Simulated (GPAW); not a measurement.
An input for GPAW 26.7.0 (SnSe2):

```python
import json
import numpy as np
from gpaw.mpi import world
from gpaw.response.g0w0 import G0W0

gw = G0W0('full.gpw',
    filename='gw',
    kpts=[0, 1, 9],
    bands=(11, 15),
    ecut=80.0,
    truncation='2D',
    integrate_gamma='sphere',
    q0_correction=True,
    frequencies={'type': 'nonlinear', 'domega0': 0.15, 'omega2': 15.0},
    eta=0.1,
    nblocksmax=True,
    ecut_extrapolation=True)
gw.calculate()
res = {mode: {k: v for k, v in r.items() if k != 'sigma_eskwn'}
       for mode, r in gw.all_results.items()}

if world.rank == 0:
    with open('result.json', 'w') as f:
        json.dump(res, f, default=lambda x: x.tolist())
```

```sh
mpirun -n 4 gpaw python run.py
```

The stored states that it reads are on a 9×9×1 mesh. The cell holds 3 atoms: 1 Sn and 2 Se. Its edges and angles: a = 3.811 Å, b = 3.811 Å, c = 14.100 Å, α = 90.0°, β = 90.0°, γ = 120.0°. It derives from SnSe2. Vacuum lies along c.

**Question.** Estimate wall time and host memory on 4 MPI ranks of Arm Neoverse V2, shared host.

It took 10 min; on shared hardware allow 5.2 min to 21 min. Peak host memory was 2.8 GiB.

The screening grows as filled bands × empty bands × pairs of k points, times the square of the screening basis for the matrix.

[Paths, hosts, dates, memory and timing lines, banners, echoed tables and standing remarks are left out of the program output.]

[Logs are printed without paths, hosts, clocks, repeated set-up lines and the standing remarks that a program may print on its own settings, such as how far it seeks lower states.]

[Runs of the session that timed out or met a known fault of the program may be left out.]

[Hosts, paths, dates, database ids (printed as entryN), source tags and the programs' standing remarks are cut or masked in the printed files.]
